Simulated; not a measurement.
**Monolayer T-TaSe2: surface electronic structure**

Aim: the bands that angle-resolved photoemission would see on monolayer T-TaSe2, and the vacuum level. The plain 1×1 cell leaves out the charge-density wave that the real sheet forms. Spin–orbit coupling is left out of the bands unless a step names it.

Method: DFT, PBEsol, plane-wave PAW, default files, scalar-relativistic.

## 1. The starting structure

The cell holds 3 atoms: 2 Se and 1 Ta. Cell: a = 3.493 Å, b = 3.493 Å, c = 18.270 Å, α = 90.0°, β = 90.0°, γ = 120.0°. It derives from TaSe2. How the cell was made: sheets cut from a layered crystal; 1 sheet. Regions: L1, 1 atom (1 Se); L2, 1 atom (1 Ta); L3, 1 atom (1 Se). Vacuum lies along c.

## 2. Relaxing the atoms

Levels and vacuum steps follow bond lengths, so the atoms are relaxed first. A dispersion term is on.

The input, input.yaml:

```yaml
crystal:
  lattice:
    - [3.492970896, 0.0, 0.0]
    - [-1.746485448, 3.02500153, 0.0]
    - [0.0, 0.0, 18.2696150586]
  atoms:
    - { symbol: Se, position: [0.666666667, 0.333333333, 0.589482319] }
    - { symbol: Ta, position: [0.0, 0.0, 0.500010014], spin: -0.6 }
    - { symbol: Se, position: [0.333333333, 0.666666667, 0.410517681] }
magnetization:
  spin_polarized: true
kpoints:
  mp_grid: { grid: [12, 12, 1] }
scf:
  occupations: { method: fermi_dirac, width: 0.05 }
  n_extra_bands: 8
hamiltonian:
  xc: pbesol
  pseudopotentials: { kind: paw }
  dispersion: d3bj
output:
  forces: true
  write_potential: true
  volumetric_format: []
relax:
  f_tol: 0.03
  max_steps: 45
```

Run with:

```bash
$ dft run input.yaml --threads 2 --pin off --max-ram 4096MiB --backend cpu --events-out ev --progress --plain --runs-dir out
```

Numbers of over 12 decimals in the logs are rounded to 6 here.

What it wrote:

```text
Warning: the atoms were moved onto the symmetric positions of the space group found under crystal.symmetry.tolerance 1.0e-5 (fractional; no operation is sought that the atoms, as they stand in a round, miss by more than twice it, and no atom is moved by as much as it), and the run uses the moved positions. Before a round's move an operation carried an atom to 2.44e-4 Å from where it should land, the largest such dist [...]
scf.n_extra_bands = 8 over 23 filled bands (N_el = 45.0): the run solves 31 bands
Engine: dft, aarch64-unknown-linux-gnu
Pseudopotentials: kind: paw
Pseudopotential: Se, paw, valence charge 16, recommended cutoff 420 eV (normal), Se.paw
Pseudopotential: Ta, paw, valence charge 13, recommended cutoff 420 eV (normal), Ta.paw
Functional definition: PBEsol
  exchange = pbesol_x
  correlation = pbesol_c
Crystal: 3 atoms, lattice volume = 193.041 Å³
Basis set: ecut = 420 eV, 3763 PW (Γ), exchange–correlation on 48×48×250 points (8 copies of the dense FFT grid, shifted against one another)
Bands: 31, of which v1, the nominal top of the filled ones, is band 23 counted from 1 (22 counted from 0)
Symmetry: 12 space group operations
Space group: P-3m1 (ITA 164), of the structure as read, at distance tolerance 5.8e-5 Å
Magnetic group: BNS 164.85 (UNI 1315), of the structure as read, at distance tolerance 5.8e-5 Å
k-points: 19 of 144
Non-local potential: Se, projectors of the file, l = 0: 2, l = 1: 2, l = 2: 3, l = 3: 1
Non-local potential: Ta, projectors of the file, l = 0: 3, l = 1: 2, l = 2: 2, l = 3: 1
PAW form: soft (Blöchl's): semilocal exchange-correlation on the pseudo side does not see the compensation charge
PAW frozen core: Se, regenerated for the run's functional, and the local potential with it (the file was generated under x = pbe(κ = 0.804, μ = 0.219515), c = pbe(β = 0.066725))
PAW frozen core: Ta, regenerated for the run's functional, and the local potential with it (the file was generated under x = pbe(κ = 0.804, μ = 0.219515), c = pbe(β = 0.066725))
PAW one-centre angular grid: Se, 590 points (default); XC on 64 Gauss nodes
PAW one-centre angular grid: Ta, 590 points (default); XC on 64 Gauss nodes
Initial density: superposition of atomic densities (neutral atoms: chi_scale 0, normalization atom)
Starting moments: Σ|m| = 0.6 μB on 1 of 3 sites
Initial wavefunctions: pseudopotential atomic-orbital guess
Functional: x = pbesol(κ = 0.804, μ = 0.123457), c = pbesol(β = 0.046)
iter 1 solved again at ethr=2.42e-3 eV; its pass at ethr=3.10e-3 eV (dr2=1.09e0 eV) is discarded
SCF iter   1: F=—  HF=-20658.437502 eV  |F-HF|=—  |Δ(HF+E_count)|=         —  Δρ=1.18e-2 (↑1.02e-2 ↓1.18e-2)  dr2=1.10e0  dr2_m=1.49e-2  M=-0.247 μB ∫|m|=0.361 μB  β_m=0.30  ethr=2.42e-3  ⟨swp⟩=1.2  Hψ=7246  notcnv=0
Mixer restart at iter 1: flushing history
preconditioner: auto → LDOS  [metal: Δε(μ)=0.050 eV  Ē_g=10.466 eV  σ=0.050 eV  W_gap=0.25  n_scr=30 (ndim 8)  ℏωp=11.0 eV  f_vac=0.630  D(μ)=1.60/eV (n_scr^D=6)]
spin=Collinear: LDOS preconditioning applied to the charge; magnetization (m = ρ↑ − ρ↓) channel mixes plain (no charge-response kernel on spin).
SCF iter   2: F=—  HF=-20658.167153 eV  |F-HF|=—  |Δ(HF+E_count)|=   2.70e-1  Δρ=8.17e-3 (↑6.79e-3 ↓8.17e-3)  dr2=4.23e-1  dr2_m=8.90e-3  M=-0.221 μB ∫|m|=0.333 μB  β_m=0.51  ethr=2.42e-3  ⟨swp⟩=2.9  Hψ=1710  notcnv=0  defer=2
SCF iter   3: F=—  HF=-20658.042005 eV  |F-HF|=—  |Δ(HF+E_count)|=   1.25e-1  Δρ=2.59e-3 (↑1.94e-3 ↓2.59e-3)  dr2=2.25e-2  dr2_m=2.02e-3  M=-0.156 μB ∫|m|=0.249 μB  β_m=0.61  ethr=9.40e-4  ⟨swp⟩=3.4  Hψ=2039  notcnv=0  defer=21
SCF iter   4: F=—  HF=-20658.053257 eV  |F-HF|=—  |Δ(HF+E_count)|=         —  Δρ=1.45e-3 (↑1.29e-3 ↓1.45e-3)  dr2=4.74e-4  dr2_m=3.06e-3  M=-0.054 μB ∫|m|=0.100 μB  β_m=0.61  ethr=5.00e-5  ⟨swp⟩=2.1  Hψ=1927  notcnv=0  defer=62
SCF iter   5: F=—  HF=-20658.054002 eV  |F-HF|=—  |Δ(HF+E_count)|=   7.46e-4  Δρ=7.83e-4 (↑7.44e-4 ↓7.83e-4)  dr2=4.73e-5  dr2_m=1.00e-3  M=-0.035 μB ∫|m|=0.064 μB  β_m=0.81  ethr=1.05e-6  ⟨swp⟩=2.4  Hψ=2028  notcnv=0  defer=62
SCF iter   6: F=—  HF=-20658.054556 eV  |F-HF|=—  |Δ(HF+E_count)|=   5.54e-4  Δρ=1.48e-4 (↑1.48e-4 ↓9.87e-5)  dr2=2.35e-5  dr2_m=2.49e-5  M=-0.007 μB ∫|m|=0.013 μB  β_m=0.90  ethr=1.05e-7  ⟨swp⟩=3.1  Hψ=2495  notcnv=0  defer=62
SCF iter   7: F=—  HF=-20658.054596 eV  |F-HF|=—  |Δ(HF+E_count)|=   3.96e-5  Δρ=4.20e-5 (↑2.27e-5 ↓4.20e-5)  dr2=9.71e-6  dr2_m=1.17e-6  M=-0.002 μB ∫|m|=0.003 μB  β_m=0.79  ethr=5.23e-8  ⟨swp⟩=2.8  Hψ=2334  notcnv=0  defer=62
SCF iter   8: F=—  HF=-20658.054595 eV  |F-HF|=—  |Δ(HF+E_count)|=   8.58e-7  Δρ=5.65e-6 (↑5.65e-6 ↓5.50e-6)  dr2=1.28e-7  dr2_m=2.59e-8  M=-0.000 μB ∫|m|=0.000 μB  β_m=0.77  ethr=2.16e-8  ⟨swp⟩=2.0  Hψ=1984  notcnv=0  defer=62
SCF iter   9: F=-20658.054595 eV  HF=-20658.054595 eV  |F-HF|=5.57e-9  |Δ(HF+E_count)|=   1.57e-7  Δρ=1.80e-6 (↑1.80e-6 ↓1.67e-6)  dr2=7.49e-9  dr2_m=4.21e-9  M=-0.000 μB ∫|m|=0.000 μB  ethr=2.84e-10  ⟨swp⟩=8.0  Hψ=7637  notcnv=0
WARN: the starting moments were not kept: the SCF closed with an absolute magnetisation of 8.2e-5 μB, where they sum to 0.6 μB in size (1 site). That is at most 0.1 of that sum. Measured as dr2_m measures the in/out step, that magnetisation stands 6.7e-10 eV from none, at or under the dr2_threshold of 2.3e-5 eV: it is no larger than a step whose dr2_m would equal this threshold. The system may hold no moment; this SC [...]
SCF 1 converged in 9 iterations: F = -20658.054595 eV  dr2 = 7.49e-9
  greatest PAW one-centre occupation: 1.000 electrons in one spin orbital (limit 2), on the Se atom at site 2 (counted from 0), in its partial waves of l = 2
relax step   1: F+E_penalty+E_count = -20658.05459510 eV  Δ(F+E_penalty+E_count) = +0.000e0 eV  max|allowed force component| = 1.578e-1 eV/Å  Δτ_max = 0.0000 Å  (9 SCF iters, dr2 threshold 2.25e-5 eV, accepted)
Initial density: handed on by an earlier stage of this run
Starting moments: Σ|m| = 0.6 μB on 1 of 3 sites; this step starts from the density that it was given
Initial wavefunctions: those handed on with the density
iter 1 solved again at ethr=1.90e-6 eV; its pass at ethr=3.10e-3 eV (dr2=8.56e-4 eV) is discarded
SCF iter   1: F=—  HF=-20658.049894 eV  |F-HF|=—  |Δ(HF+E_count)|=         —  Δρ=4.03e-4 (↑4.03e-4 ↓4.03e-4)  dr2=8.46e-4  dr2_m=4.56e-9  M=-0.000 μB ∫|m|=0.000 μB  β_m=0.65  ethr=1.90e-6  ⟨swp⟩=2.9  Hψ=4244  notcnv=0  defer=78
preconditioner: auto → LDOS  [metal: Δε(μ)=0.099 eV  Ē_g=10.082 eV  σ=0.050 eV  W_gap=0.43  n_scr=10 (ndim 8)  ℏωp=11.0 eV  f_vac=0.643  D(μ)=1.43/eV (n_scr^D=6)]
spin=Collinear: LDOS preconditioning applied to the charge; magnetization (m = ρ↑ − ρ↓) channel mixes plain (no charge-response kernel on spin).
SCF iter   2: F=—  HF=-20658.051160 eV  |F-HF|=—  |Δ(HF+E_count)|=   1.27e-3  Δρ=1.50e-4 (↑1.49e-4 ↓1.50e-4)  dr2=1.33e-4  dr2_m=1.17e-9  M=-0.000 μB ∫|m|=0.000 μB  β_m=0.48  ethr=1.88e-6  ⟨swp⟩=2.4  Hψ=2042  notcnv=0  defer=78
SCF iter   3: F=—  HF=-20658.051276 eV  |F-HF|=—  |Δ(HF+E_count)|=   1.16e-4  Δρ=9.10e-5 (↑9.07e-5 ↓9.10e-5)  dr2=4.05e-5  dr2_m=4.99e-10  M=-0.000 μB ∫|m|=0.000 μB  β_m=0.68  ethr=2.96e-7  ⟨swp⟩=2.2  Hψ=1545  notcnv=0  defer=78
SCF iter   4: F=—  HF=-20658.051314 eV  |F-HF|=—  |Δ(HF+E_count)|=   3.78e-5  Δρ=3.81e-5 (↑3.80e-5 ↓3.81e-5)  dr2=8.52e-6  dr2_m=1.10e-10  M=-0.000 μB ∫|m|=0.000 μB  β_m=0.73  ethr=9.00e-8  ⟨swp⟩=2.2  Hψ=1442  notcnv=0  defer=78
SCF iter   5: F=—  HF=-20658.051322 eV  |F-HF|=—  |Δ(HF+E_count)|=   8.06e-6  Δρ=7.96e-6 (↑7.92e-6 ↓7.96e-6)  dr2=3.64e-7  dr2_m=1.17e-11  M=-0.000 μB ∫|m|=0.000 μB  β_m=0.80  ethr=1.89e-8  ⟨swp⟩=2.4  Hψ=1760  notcnv=0  defer=78
SCF iter   6: F=-20658.051322 eV  HF=-20658.051322 eV  |F-HF|=9.96e-9  |Δ(HF+E_count)|=   3.85e-7  Δρ=9.17e-7 (↑9.09e-7 ↓9.17e-7)  dr2=3.69e-9  dr2_m=1.38e-12  M=-0.000 μB ∫|m|=0.000 μB  ethr=8.09e-10  ⟨swp⟩=7.9  Hψ=7523  notcnv=0
the starting moments were not kept: the SCF closed with an absolute magnetisation of 2.9e-6 μB, where they sum to 0.6 μB in size (1 site). That is at most 0.1 of that sum. Measured as dr2_m measures the in/out step, that magnetisation stands 1.1e-12 eV from none, at or under the dr2_threshold of 1.6e-6 eV: it is no larger than a step whose dr2_m would equal this threshold.
SCF 2 converged in 6 iterations: F = -20658.051322 eV  dr2 = 3.69e-9
relax step   2: F+E_penalty+E_count = -20658.05132249 eV  Δ(F+E_penalty+E_count) = +3.273e-3 eV  max|allowed force component| = 2.694e-1 eV/Å  Δτ_max = 0.0304 Å  (6 SCF iters, dr2 threshold 1.56e-6 eV, rejected (line search))
SCF iter   1: F=—  HF=-20658.055847 eV  |F-HF|=—  |Δ(HF+E_count)|=         —  Δρ=2.50e-4 (↑2.50e-4 ↓2.50e-4)  dr2=3.36e-4  dr2_m=1.77e-12  M=-0.000 μB ∫|m|=0.000 μB  β_m=0.65  ethr=7.16e-6  ⟨swp⟩=3.3  Hψ=2957  notcnv=0  defer=78
preconditioner: auto → LDOS  [metal: Δε(μ)=0.113 eV  Ē_g=10.006 eV  σ=0.050 eV  W_gap=0.47  n_scr=10 (ndim 8)  ℏωp=11.0 eV  f_vac=0.642  D(μ)=1.45/eV (n_scr^D=6)]
spin=Collinear: LDOS preconditioning applied to the charge; magnetization (m = ρ↑ − ρ↓) channel mixes plain (no charge-response kernel on spin).
SCF iter   2: F=—  HF=-20658.056349 eV  |F-HF|=—  |Δ(HF+E_count)|=   5.02e-4  Δρ=9.33e-5 (↑9.33e-5 ↓9.33e-5)  dr2=5.92e-5  dr2_m=7.82e-13  M=-0.000 μB ∫|m|=0.000 μB  β_m=0.46  ethr=7.47e-7  ⟨swp⟩=3.0  Hψ=2724  notcnv=0  defer=78
SCF iter   3: F=—  HF=-20658.056381 eV  |F-HF|=—  |Δ(HF+E_count)|=   3.24e-5  Δρ=6.10e-5 (↑6.10e-5 ↓6.10e-5)  dr2=1.93e-5  dr2_m=4.29e-13  M=-0.000 μB ∫|m|=0.000 μB  β_m=0.65  ethr=1.31e-7  ⟨swp⟩=2.1  Hψ=1906  notcnv=0  defer=78
SCF iter   4: F=—  HF=-20658.056399 eV  |F-HF|=—  |Δ(HF+E_count)|=   1.78e-5  Δρ=1.62e-5 (↑1.62e-5 ↓1.62e-5)  dr2=1.18e-6  dr2_m=9.27e-14  M=-0.000 μB ∫|m|=0.000 μB  β_m=0.73  ethr=4.30e-8  ⟨swp⟩=2.0  Hψ=1430  notcnv=0  defer=78
SCF iter   5: F=—  HF=-20658.056401 eV  |F-HF|=—  |Δ(HF+E_count)|=   1.77e-6  Δρ=2.78e-6 (↑2.78e-6 ↓2.78e-6)  dr2=4.47e-8  dr2_m=1.58e-14  M=-0.000 μB ∫|m|=0.000 μB  β_m=0.77  ethr=2.63e-9  ⟨swp⟩=3.0  Hψ=2254  notcnv=0  defer=78
SCF iter   6: F=-20658.056401 eV  HF=-20658.056401 eV  |F-HF|=6.51e-9  |Δ(HF+E_count)|=   2.25e-7  Δρ=4.88e-7 (↑4.88e-7 ↓4.88e-7)  dr2=1.12e-9  dr2_m=1.47e-15  M=-0.000 μB ∫|m|=0.000 μB  ethr=9.93e-11  ⟨swp⟩=6.9  Hψ=6950  notcnv=0
the starting moments were not kept: the SCF closed with an absolute magnetisation of 1.3e-7 μB, where they sum to 0.6 μB in size (1 site). That is at most 0.1 of that sum. Measured as dr2_m measures the in/out step, that magnetisation stands 2.2e-15 eV from none, at or under the dr2_threshold of 1.0e-7 eV: it is no larger than a step whose dr2_m would equal this threshold.
SCF 3 converged in 6 iterations: F = -20658.056401 eV  dr2 = 1.12e-9
relax step   3: F+E_penalty+E_count = -20658.05640097 eV  Δ(F+E_penalty+E_count) = -1.806e-3 eV  max|allowed force component| = 3.001e-3 eV/Å  Δτ_max = 0.0116 Å  (6 SCF iters, accepted)
NSCF: frozen V_eff on 19 k-points
the band table was solved once a step of the walk had ended and its energy, with any forces and stress, was formed, with the checks that follow a solve (7643 applications of the Hamiltonian). They found nothing against the state; the energy, forces and stress were not computed again (output.eigenvalues in the input reference)
WARN: The input density's exchange-correlation potential varies sharply where the density is thin. Do not read a vacuum level from v_tot or v_xc, or from such a field of the output density. On a cell that repeats whose density bears no net charge and no dipole along the vacuum's axis use v_es (v_loc + v_h of the components); under efield.dipole_correction with no amplitude use v_es + v_field, which holds any external [...]
SCF converged after 6 iterations
Magnetization: -0.0000 μB (22.5000 up, 22.5000 down)
Absolute magnetization: 0.0000 μB (∫|ρ↑−ρ↓|, with the PAW one-centre terms)
Spin contamination: 0.0000 ħ² per cell (⟨S²⟩ above its minimum at these occupations)
Per-site moments (μB) at R_I (Å): [(8.0962034774267e-9, 1.067864), (-6.371888516109572e-8, 1.067864), (8.096203504131558e-9, 1.067864)]
Free energy (F): -20658.056401 eV
Harris-Foulkes:  -20658.056401 eV  (|F-HF|=6.51e-9)
Internal energy: -20658.044196 eV  (E = F + TS)
E sigma→0 (E₀):  -20658.050299 eV
Entropy (-TS):   -0.012205 eV (-4.068 meV/atom)
Fermi energy:    0.896488 eV
--- Per-component energies (eV) ---
  E_band       = -1363.422445
  E_kinetic    = 603.204609
  E_local      = -33002.067448  (includes V_loc(G=0)·N_el)
  E_nonlocal   = -1168.547267
  E_hartree    = 16141.704476
  E_xc         = -423.841671
  E_vxc        = -400.183364  (∫ρ·V_xc dr)
  E_paw        = -12007.937215  (= ΣΔE_a)
  E_vpaw       = 320.763078  (= ΣTr[D̂ρ^β])
  E_aug_tail   = -0.001035  (compensation charges beyond the density's cutoff)
  E_ewald      = 9197.995824
  E_disp       = -0.785017  (pairwise vdW)
  E_core_change = 2.230547  (= ΣΔE_core)
  E_smearing   = -0.012205  (= −TS)
  E_closure    = -0.000000  (closes the sum)
  Σ components = -20658.056401   (vs F -20658.056401, Δ=0.00e0)
--- Forces (eV/Å), atoms counted from 1 ---
  atom   1  Se    -0.00000000     0.00000000     0.00300146
  atom   2  Ta    -0.00000000     0.00000000     0.00000000
  atom   3  Se    -0.00000000    -0.00000000    -0.00300146
  max |Σ_I F_I| component: 2.31e-18 eV/Å
--- Band table (eV; the first three rows and the last of 38) ---
  k-point 0 ↑: bands = [... 19 lower, -1.5126, 0.7330, 0.7330, 1.0036, 1.0036, 1.1040, 4.7478, 4.9330, ... 4 higher]
  k-point 1 ↑: bands = [... 19 lower, -1.2123, -0.2729, 0.1696, 0.9888, 1.5685, 1.6000, 4.4117, 4.8753, ... 4 higher]
  k-point 2 ↑: bands = [... 19 lower, -1.6643, -0.9138, -0.3841, 0.7518, 2.0151, 2.1185, 3.8976, 4.8178, ... 4 higher]
  k-point 18 ↓: bands = [... 19 lower, -2.4589, -2.4589, -2.4420, 2.1166, 2.3867, 2.3867, 4.8890, 4.8890, ... 4 higher]
--- Relaxed structure (3 steps of the walk, 2 accepted, 0 SCFs on fresh bases) ---
  F+E_penalty+E_count = -20658.05640097 eV   max|allowed force component| = 3.001e-3 eV/Å
  atoms:
    - { symbol: Se, position: [0.666667, 0.333333, 0.588850] }
    - { symbol: Ta, position: [0, 0, 0.500003] }
    - { symbol: Se, position: [0.333333, 0.666667, 0.411157] }
```

Elapsed: 15 s, on 2 threads of Arm Neoverse V2, shared host; peak memory 0.56 GiB; 30 s of CPU time.

Relaxation path:

```csv
step,energy less that of the first step (eV),largest force component (eV/Å)
1,0.0000,0.1578
2,0.0033,0.2694
3,-0.0018,0.0030
```

Relaxation step 2 was tried and not accepted.

Forces are held to the 12 operations that the run works with; a distortion that breaks them can't arise in this run.

The atoms that moved most (Å):

```csv
atom,dx,dy,dz,length
Se3,0.000,0.000,0.012,0.012
Se1,0.000,0.000,-0.012,0.012
```

Final coordinates:

```xyz
3
Lattice="3.4930 0.0000 0.0000 -1.7465 3.0250 0.0000 0.0000 0.0000 18.2696" Properties=species:S:1:pos:R:3
Se    1.7465    1.0083   10.7581
Ta    0.0000    0.0000    9.1349
Se    0.0000    2.0167    7.5117
```

Numbers from this step:

```yaml
free_energy: -20658.0564 eV
energy_at_zero_smearing: -20658.0503 eV
smearing_term_ts: 0.01220 eV
fermi_energy: 0.8965 eV
symmetry_operations: 12
work_function_upper_face: 4.702 eV
work_function_lower_face: 4.702 eV
```

The relaxation ends 0.6 meV an atom lower, with a largest force component of 0.0030 eV/Å. The starting moments have collapsed: the run ends non-magnetic.

## 3. Bands by layer

The main run: bands along the zone's path, the projected DOS and the planar potential.

The input, input.yaml:

```yaml
crystal:
  lattice:
    - [3.4929708956, 0.0, 0.0]
    - [-1.7464854478, 3.0250015303, 0.0]
    - [0.0, 0.0, 18.2696150586]
  atoms:
    - { symbol: Se, position: [0.6666666667, 0.3333333333, 0.5888495279] }
    - { symbol: Ta, position: [0.0, 0.0, 0.500003338], spin: -0.6 }
    - { symbol: Se, position: [0.3333333333, 0.6666666667, 0.4111571481] }
magnetization:
  spin_polarized: true
kpoints:
  mp_grid: { grid: [12, 12, 1] }
scf:
  occupations: { method: fermi_dirac, width: 0.05 }
  n_extra_bands: 8
hamiltonian:
  xc: pbesol
  pseudopotentials: { kind: paw }
output:
  forces: true
  write_potential: true
  volumetric_format: []
  efg: { contact_densities: true }
  dos:
    projected: true
    de: 0.05
    e_range: [-30, 12]
    method: { smearing: { sigma: 0.15, scheme: gaussian } }
  eigenstates:
    kpoints:
      - [0.33333333, 0.33333333, 0.0]
      - [0.31666667, 0.31666667, 0.0]
      - [0.3, 0.3, 0.0]
      - [0.28333333, 0.28333333, 0.0]
      - [0.26666667, 0.26666667, 0.0]
      - [0.25, 0.25, 0.0]
      # [... 40 more points ...]
      - [0.36666667, 0.26666667, 0.0]
      - [0.35, 0.3, 0.0]
    e_range: [-8.0, 4.0]
    unfold:
      supercell_matrix: [[1, 0, 0], [0, 1, 0], [0, 0, 1]]
      layers:
        axis: 3
        edges: [0.191575, 0.432891, 0.455264, 0.544736, 0.567109, 0.808425]
```

What it wrote:

```text
[...]
Ta: output.efg is read without spin–orbit coupling, which moves field gradients at and beside such atoms by some per cent and up to a factor of two; PAW files take it under magnetization.noncollinear and magnetization.spin_orbit
[...]
Crystal: 3 atoms, lattice volume = 193.041 Å³
Basis set: ecut = 420 eV, 3763 PW (Γ), exchange–correlation on 48×48×250 points (8 copies of the dense FFT grid, shifted against one another)
Bands: 31, of which v1, the nominal top of the filled ones, is band 23 counted from 1 (22 counted from 0)
Symmetry: 12 space group operations
[...]
k-points: 19 of 144
[...]
Starting moments: Σ|m| = 0.6 μB on 1 of 3 sites
[...]
SCF iter  10: F=-20657.271384 eV  HF=-20657.271384 eV  |F-HF|=3.64e-12  |Δ(HF+E_count)|=   3.45e-9  Δρ=8.98e-8 (↑7.78e-8 ↓8.98e-8)  dr2=4.01e-11  dr2_m=7.33e-12  M=-0.000 μB ∫|m|=0.000 μB  ethr=3.51e-12  ⟨swp⟩=12.3  Hψ=7703  notcnv=0
SCF 1 converged in 10 iterations: F = -20657.271384 eV  dr2 = 4.01e-11
[...]
NSCF: frozen V_eff on 48 k-points
SCF converged after 10 iterations
Magnetization: -0.0000 μB (22.5000 up, 22.5000 down)
Absolute magnetization: 0.0000 μB (∫|ρ↑−ρ↓|, with the PAW one-centre terms)
[...]
Per-site moments (μB) at R_I (Å): [(-2.603742886080086e-7, 1.067864), (-7.783547469835653e-7, 1.067864), (-2.6037428877209307e-7, 1.067864)]
Free energy (F): -20657.271384 eV
[...]
Internal energy: -20657.259179 eV  (E = F + TS)
E sigma→0 (E₀):  -20657.265281 eV
Entropy (-TS):   -0.012205 eV (-4.068 meV/atom)
Fermi energy:    0.896502 eV
[...]
--- Forces (eV/Å), atoms counted from 1 ---
  atom   1  Se    -0.00000000     0.00000000     0.05587775
  atom   2  Ta     0.00000000    -0.00000000     0.00000000
  atom   3  Se    -0.00000000    -0.00000000    -0.05587775
  max |Σ_I F_I| component: 5.78e-18 eV/Å
--- PAW observables at the nuclei: V_zz in 10²¹ V/m², potentials from the cell's mean, atoms counted from 1 ---
  atom   1  Se V_zz =    -3.869026   η = 0.0000   by run symmetry: allowed
            electrostatic potential = -4702.123198 V   contact ρ = 262400.212914 e/Å³   contact ρ_s (e/Å³): all electrons +0.000005, valence +0.000006
  atom   2  Ta V_zz =   -18.756069   η = 0.0000   by run symmetry: allowed
[...]
atom   3  Se V_zz =    -3.869026   η = 0.0000   by run symmetry: allowed
[...]
--- Band table (eV; the first three rows and the last of 38) ---
  k-point 0 ↑: bands = [... 19 lower, -1.5126, 0.7331, 0.7331, 1.0036, 1.0036, 1.1040, 4.7476, 4.9330, ... 4 higher]
  k-point 1 ↑: bands = [... 19 lower, -1.2123, -0.2729, 0.1696, 0.9889, 1.5685, 1.6000, 4.4117, 4.8753, ... 4 higher]
  k-point 2 ↑: bands = [... 19 lower, -1.6643, -0.9138, -0.3841, 0.7518, 2.0151, 2.1185, 3.8976, 4.8178, ... 4 higher]
  k-point 18 ↓: bands = [... 19 lower, -2.4589, -2.4589, -2.4420, 2.1166, 2.3867, 2.3867, 4.8890, 4.8890, ... 4 higher]
```

Elapsed: 18 s, on 2 threads; peak memory 0.61 GiB; 34 s of CPU time.

Numbers from this step:

```
free energy                                    : -20657.2714 eV
energy at zero smearing                        : -20657.2653 eV
zero of energy                                 : Fermi level
share of occupied states in no projected shell : 0.0102 of the occupied states in the window
DOS at the Fermi level                         : 1.529 states/eV/cell
```

(Part 1 of 3 ends here.)

[Logs are printed without paths, hosts, clocks, repeated set-up lines and the standing remarks that a program may print on its own settings, such as how far it seeks lower states.]

[Hosts, paths, dates, database ids (printed as entryN), source tags and the programs' standing remarks are cut or masked in the printed files.]

[Maps of the electrostatic potential energy from the program leave out the sawtooth potential of an applied field or a dipole correction, so their vacuum need not be flat; work functions include it.]
